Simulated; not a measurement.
**hypothetical LiCo2O2: parallel and opposed starts**

A self-consistent run ends on one state, which hangs on the start. Several orders of hypothetical LiCo2O2 are therefore started and their energies compared.

Calculated with an electronic-structure code; PBE with U = 3.5 eV on Co d; plane-wave spin-polarised DFT, collinear, default PAW files, relaxation of atoms and cell.

This is a report of a sequence of runs, with most program output left out.

In doubt: warnings of the run leave room for a lower electronic state (step 2), so energies may not be the lowest and differences between runs may mislead.

## (1) The starting structure

The structure is tetragonal, space group I4/mmm (No. 139). Conventional cell: a = 3.104 Å, b = 3.104 Å, c = 11.053 Å, α = 90.00°, β = 90.00°, γ = 90.00°. Nearest to Li lie 8 O at 2.79 Å and 4 Li at 3.10 Å. Co has 4 O at 1.87 Å nearest. Nearest to O lie 4 Co at 1.87 Å. invented: RbCo2Se2 (I4/mmm) with Li for Rb, O for Se. Farther neighbours and most contacts between anions are not listed.

## (2) Coarse relaxation

Lattice and positions are set free, within the symmetry that the program keeps.

Contents of input.yaml:

```yaml
crystal:
  lattice:
    - [-1.551766, 1.551766, 5.526734]
    - [1.551766, -1.551766, 5.526734]
    - [1.551766, 1.551766, -5.526734]
  atoms:
    - { symbol: Li, position: [0.0, 0.0, 0.0] }
    - { symbol: Co, position: [0.75, 0.25, 0.5], spin: 3.0 }
    - { symbol: Co, position: [0.25, 0.75, 0.5], spin: 3.0 }
    - { symbol: O, position: [0.344085, 0.344085, 0.0] }
    - { symbol: O, position: [0.655915, 0.655915, 0.0] }
magnetization:
  spin_polarized: true
kpoints:
  mp_grid: { grid: [8, 8, 8] }
hamiltonian:
  xc: pbe
  hubbard: { sites: [{ species: Co, l: d, u_eff: 3.5 }] }
scf:
  occupations: { method: fermi_dirac, width: 0.1 }
  lower_state_search: "off"
relax:
  adjacent_minimum: "off"
  f_tol: 0.05
  max_steps: 40
  cell: { stress_tol: 0.5 }
```

On the command line:

```console
$ dft run input.yaml --threads 2 --pin off --max-ram 5120MiB --backend cpu --events-out ev --progress --plain --runs-dir out
```

Elapsed: 2.6 min, on 2 threads of Arm Neoverse V1, shared host; peak memory 0.81 GiB.

The steps of the relaxation:

```
step  energy less that of the first step (eV)  largest force component (eV/Å)  pressure (GPa)  volume (Å³)
   1                                   0.0000                          6.3103           48.49        53.23
   2                                  -1.5831                          3.5693           30.29        53.80
   3                                  -2.5752                          1.0080            8.43        59.69
   4                                  -2.6772                          0.2852            0.40        62.05
   5                                  -2.6870                          0.2002            0.68        61.55
   6                                  -2.6938                          0.0082            0.12        61.38
  7*                                  -2.8129                          0.0066            3.02        61.38
   8                                  -2.8468                          0.0226            1.73        63.13
   9                                  -2.8516                          0.0021            0.06        65.41
 10*                                  -2.8691                          0.0001            0.10        65.41
```

Relaxation steps marked * repeat the geometry before them on a plane-wave basis chosen anew for their cell, so energy and pressure can jump there.

The run keeps the 16 symmetry operations that it works with, so distortions that break them were not tested.

```
     cell as run  before   after   change
           a (Å)   5.946   5.794   -2.6 %
           b (Å)   5.946   5.794   -2.6 %
           c (Å)   5.946   5.794   -2.6 %
           α (°)  149.75  144.45   -3.5 %
           β (°)  149.75  144.45   -3.5 %
           γ (°)   43.31   51.16  +18.1 %
volume (Å³/atom)   10.65   13.08  +22.9 %
```

The atoms that moved most (Å, as changes of fractional coordinates times the final cell):

```
atom     dx     dy      dz  length
  O4  0.000  0.000   0.127   0.127
  O5  0.000  0.000  -0.127   0.127
```

The relaxed structure:

```xyz
5
Lattice="-1.7690 1.7690 5.2259 1.7690 -1.7690 5.2259 1.7690 1.7690 -5.2259" Properties=species:S:1:pos:R:3 pbc="T T T"
Li    0.0000    0.0000    0.0000
Co    0.0000    1.7690    2.6130
Co    1.7690    0.0000    2.6130
O     0.0000    0.0000    3.7233
O     0.0000    0.0000    6.7286
```

The relaxation ends with a largest force component of 9.8e-5 eV/Å and a pressure of 0.10 GPa.

## (3) Relaxation

This relaxation starts from the cell in which the run before ended, with a plane-wave basis chosen for that cell.

input.yaml, the sections that differ from step 2:

```yaml
crystal:
  lattice:
    - [-1.76898758, 1.76898758, 5.22594978]
    - [1.76898758, -1.76898758, 5.22594978]
    - [1.76898758, 1.76898758, -5.22594978]
  atoms:
    - { symbol: Li, position: [0.0, 0.0, 0.0] }
    - { symbol: Co, position: [0.75, 0.25, 0.5], spin: 3.0 }
    - { symbol: Co, position: [0.25, 0.75, 0.5], spin: 3.0 }
    - { symbol: O, position: [0.35622822, 0.35622822, 0.0] }
    - { symbol: O, position: [0.64377178, 0.64377178, 0.0] }
kpoints:
  mp_grid: { grid: [12, 12, 12] }
relax:
  adjacent_minimum: "off"
  f_tol: 0.01
  max_steps: 60
  cell: {}
# magnetization, hamiltonian, scf: as in step 2
```

Elapsed: 2.4 min, on 2 threads; peak memory 0.92 GiB.

Relaxation path:

```
step  energy less that of the first step (eV)  largest force component (eV/Å)  pressure (GPa)  volume (Å³)
   1                                   0.0000                          0.0003            0.12        65.41
   2                                  -0.0006                          0.0173            0.08        65.31
   3                                  -0.0003                          0.0156           -0.02        65.47
   4                                  -0.0001                          0.0076           -0.05        65.58
   5                                  -0.0003                          0.0278            0.21        65.47
   6                                  -0.0001                          0.0001            0.00        65.57
  7*                                  -0.0006                          0.0001            0.01        65.57
```

Relaxation steps marked * repeat the geometry before them on a plane-wave basis chosen anew for their cell, so energy and pressure can jump there. Relaxation step 5 was tried and not accepted.

The run keeps the 16 symmetry operations that it works with, so distortions that break them were not tested.

```
conventional cell, symmetrised  before   after  change
                         a (Å)   3.538   3.549  +0.3 %
                         b (Å)   3.538   3.549  +0.3 %
                         c (Å)  10.452  10.412  -0.4 %
              volume (Å³/atom)   13.08   13.11  +0.2 %
```

The relaxed structure:

```xyz
5
Lattice="-1.7744 1.7744 5.2062 1.7744 -1.7744 5.2062 1.7744 1.7744 -5.2062" Properties=species:S:1:pos:R:3 pbc="T T T"
Li    0.0000    0.0000    0.0000
Co    0.0000    1.7744    2.6031
Co    1.7744    0.0000    2.6031
O     0.0000    0.0000    3.7035
O     0.0000    0.0000    6.7088
```

The cell grew by 0.2 % in volume. First to last step the energy falls by 0.001 eV, across changes of basis; the largest move, 0.006 Å, is that of O4 and 1 other atom alike.

## (4) Start 1: ferro ++

The density is converged from the given moments; the state reached depends on that start.

All moments start parallel, the simplest order.

input.yaml, the sections that differ from step 3:

```yaml
crystal:
  lattice:
    - [-1.77442062, 1.77442062, 5.2061529]
    - [1.77442062, -1.77442062, 5.2061529]
    - [1.77442062, 1.77442062, -5.2061529]
  atoms:
    - { symbol: Li, position: [0.0, 0.0, 0.0] }
    - { symbol: Co, position: [0.75, 0.25, 0.5], spin: 3.0 }
    - { symbol: Co, position: [0.25, 0.75, 0.5], spin: 3.0 }
    - { symbol: O, position: [0.35568437, 0.35568437, 0.0] }
    - { symbol: O, position: [0.64431563, 0.64431563, 0.0] }
scf:
  occupations: { method: fermi_dirac, width: 0.1 }
checkpoint:
  write: ground.run
  compress: false
  write_wavefunctions: false
  write_every: 100000
# magnetization, kpoints, hamiltonian: as in step 3
# relax: removed
```

Wall time 3.5 min (2 threads); peak memory 3 GiB.

Site moment by atom:

```
atom  site moment (μB)
 Li1             -0.02
 Co2              2.29
 Co3              2.29
  O4              0.20
  O5              0.20
```

The run ends ferromagnetic, with moments up to 2.29 μB.

## (5) Start 2: antiferro +−

Now an order with opposed moments, at the same cutoff and smearing.

To compare like with like, the orbital state of the lowest run so far is carried over.

Contents of input.yaml:

```yaml
crystal:
  lattice:
    - [-1.77442062, 1.77442062, 5.2061529]
    - [1.77442062, -1.77442062, 5.2061529]
    - [1.77442062, 1.77442062, -5.2061529]
  atoms:
    - { symbol: Li, position: [0.0, 0.0, 0.0] }
    - { symbol: Co, position: [0.75, 0.25, 0.5], spin: 3.0 }
    - { symbol: Co, position: [0.25, 0.75, 0.5], spin: -3.0 }
    - { symbol: O, position: [0.35568437, 0.35568437, 0.0] }
    - { symbol: O, position: [0.64431563, 0.64431563, 0.0] }
magnetization:
  spin_polarized: true
kpoints:
  mp_grid: { grid: [12, 12, 12] }
hamiltonian:
  xc: pbe
  hubbard:
    occupation_matrices:
      a1_more:
        matrix:
          - [0.9953, 0.0, 0.0, 0.0, 0.0]
          - [0.0, 0.9913, 0.0, 0.0, 0.0]
          - [0.0, 0.0, 0.9913, 0.0, 0.0]
          - [0.0, 0.0, 0.0, 0.9916, 0.0]
          - [0.0, 0.0, 0.0, 0.0, 0.9916]
      a1_less:
        matrix:
          - [0.9814, 0.0, 0.0, 0.0, 0.0]
          - [0.0, 0.2309, 0.0, 0.0, 0.0]
          - [0.0, 0.0, 0.2309, 0.0, 0.0]
          - [0.0, 0.0, 0.0, 0.1615, 0.0]
          - [0.0, 0.0, 0.0, 0.0, 0.9662]
      a2_more:
        matrix:
          - [0.9953, 0.0, 0.0, 0.0, 0.0]
          - [0.0, 0.9913, 0.0, 0.0, 0.0]
          - [0.0, 0.0, 0.9913, 0.0, 0.0]
          - [0.0, 0.0, 0.0, 0.9916, 0.0]
          - [0.0, 0.0, 0.0, 0.0, 0.9916]
      a2_less:
        matrix:
          - [0.9814, 0.0, 0.0, 0.0, 0.0]
          - [0.0, 0.2309, 0.0, 0.0, 0.0]
          - [0.0, 0.0, 0.2309, 0.0, 0.0]
          - [0.0, 0.0, 0.0, 0.1615, 0.0]
          - [0.0, 0.0, 0.0, 0.0, 0.9662]
    sites:
      - { site: 1, l: d, u_eff: 3.5, starting_ns: [{ spin: up, occupation_matrix: a1_more }, { spin: down, occupation_matrix: a1_less }] }
      - { site: 2, l: d, u_eff: 3.5, starting_ns: [{ spin: up, occupation_matrix: a2_less }, { spin: down, occupation_matrix: a2_more }] }
scf:
  occupations: { method: fermi_dirac, width: 0.1 }
  lower_state_search: "off"
checkpoint:
  write: ground.run
  compress: false
  write_wavefunctions: false
  write_every: 100000
```

Elapsed: 67 s, on 2 threads; peak memory 0.8 GiB; 2.2 min of CPU time.

Site moment by atom:

```
atom  site moment (μB)
 Li1              0.00
 Co2              2.23
 Co3             -2.23
  O4              0.00
  O5              0.00
```

The run ends antiferromagnetic, with moments up to 2.23 μB, 54.8 meV an atom above the first run in free energy.

## (6) Start 3: antiferro q=(1/2,1/2,1/2) +−−+

Wavevectors q are in fractions of the reciprocal vectors of the first cell as typed.

To compare like with like, the orbital state of the lowest run so far is carried over.

The cell is doubled to 10 atoms to hold this order.

Contents of input.yaml:

```yaml
crystal:
  lattice:
    - [-3.54884124, 3.54884124, 10.4123058]
    - [0.0, 0.0, 10.4123058]
    - [0.0, 3.54884124, 0.0]
  atoms:
    - { symbol: Li, position: [0.0, 0.0, 0.0] }
    - { symbol: Li, position: [0.5, 0.0, 0.0] }
    - { symbol: Co, position: [0.0, 0.25, 0.5], spin: 3.0 }
    - { symbol: Co, position: [0.5, 0.25, 0.5], spin: -3.0 }
    - { symbol: Co, position: [0.5, 0.75, 0.5], spin: -3.0 }
    - { symbol: Co, position: [0.0, 0.75, 0.5], spin: 3.0 }
    - { symbol: O, position: [0.0, 0.35568437, 0.0] }
    - { symbol: O, position: [0.5, 0.35568437, 0.0] }
    - { symbol: O, position: [0.0, 0.64431563, 0.0] }
    - { symbol: O, position: [0.5, 0.64431563, 0.0] }
magnetization:
  spin_polarized: true
kpoints:
  mp_grid: { grid: [6, 12, 12] }
hamiltonian:
  xc: pbe
  hubbard:
    occupation_matrices:
      a1_more:
        matrix:
          - [0.9953, 0.0, 0.0, 0.0, 0.0]
          - [0.0, 0.9913, 0.0, 0.0, 0.0]
          - [0.0, 0.0, 0.9913, 0.0, 0.0]
          - [0.0, 0.0, 0.0, 0.9916, 0.0]
          - [0.0, 0.0, 0.0, 0.0, 0.9916]
      a1_less:
        matrix:
          - [0.9814, 0.0, 0.0, 0.0, 0.0]
          - [0.0, 0.2309, 0.0, 0.0, 0.0]
          - [0.0, 0.0, 0.2309, 0.0, 0.0]
          - [0.0, 0.0, 0.0, 0.1615, 0.0]
          - [0.0, 0.0, 0.0, 0.0, 0.9662]
      a2_more:
        matrix:
          - [0.9953, 0.0, 0.0, 0.0, 0.0]
          - [0.0, 0.9913, 0.0, 0.0, 0.0]
          - [0.0, 0.0, 0.9913, 0.0, 0.0]
          - [0.0, 0.0, 0.0, 0.9916, 0.0]
          - [0.0, 0.0, 0.0, 0.0, 0.9916]
      a2_less:
        matrix:
          - [0.9814, 0.0, 0.0, 0.0, 0.0]
          - [0.0, 0.2309, 0.0, 0.0, 0.0]
          - [0.0, 0.0, 0.2309, 0.0, 0.0]
          - [0.0, 0.0, 0.0, 0.1615, 0.0]
          - [0.0, 0.0, 0.0, 0.0, 0.9662]
    sites:
      - { site: 2, l: d, u_eff: 3.5, starting_ns: [{ spin: up, occupation_matrix: a1_more }, { spin: down, occupation_matrix: a1_less }] }
      - { site: 3, l: d, u_eff: 3.5, starting_ns: [{ spin: up, occupation_matrix: a1_less }, { spin: down, occupation_matrix: a1_more }] }
      - { site: 4, l: d, u_eff: 3.5, starting_ns: [{ spin: up, occupation_matrix: a2_less }, { spin: down, occupation_matrix: a2_more }] }
      - { site: 5, l: d, u_eff: 3.5, starting_ns: [{ spin: up, occupation_matrix: a2_more }, { spin: down, occupation_matrix: a2_less }] }
scf:
  occupations: { method: fermi_dirac, width: 0.1 }
  lower_state_search: "off"
checkpoint:
  write: ground.run
  compress: false
  write_wavefunctions: false
  write_every: 100000
```

The job ended after 54 s (2 threads; peak memory 1.4 GiB).

Site moment by atom:

```
atom  site moment (μB)
 Li1              0.00
 Li2              0.00
 Co3              2.23
 Co4             -2.23
 Co5             -2.23
 Co6              2.23
  O7              0.00
  O8              0.00
  O9              0.00
 O10              0.00
```

The run ends antiferromagnetic, with moments up to 2.23 μB, 54.9 meV an atom above the first run in free energy.

(Continued in part 2 of 2.)

[Logs and program files are shortened in this print: banners, set-up blocks, solver, clock and traceback lines can be left out without a mark of their own.]

[Logs are printed without paths, hosts, clocks, repeated set-up lines and the standing remarks that a program may print on its own settings, such as how far it seeks lower states.]

[Hosts, paths, dates, database ids (printed as entryN), source tags and the programs' standing remarks are cut or masked in the printed files.]

[Where a cell is said to come from a database of computed structures, the database is the Materials Project.]
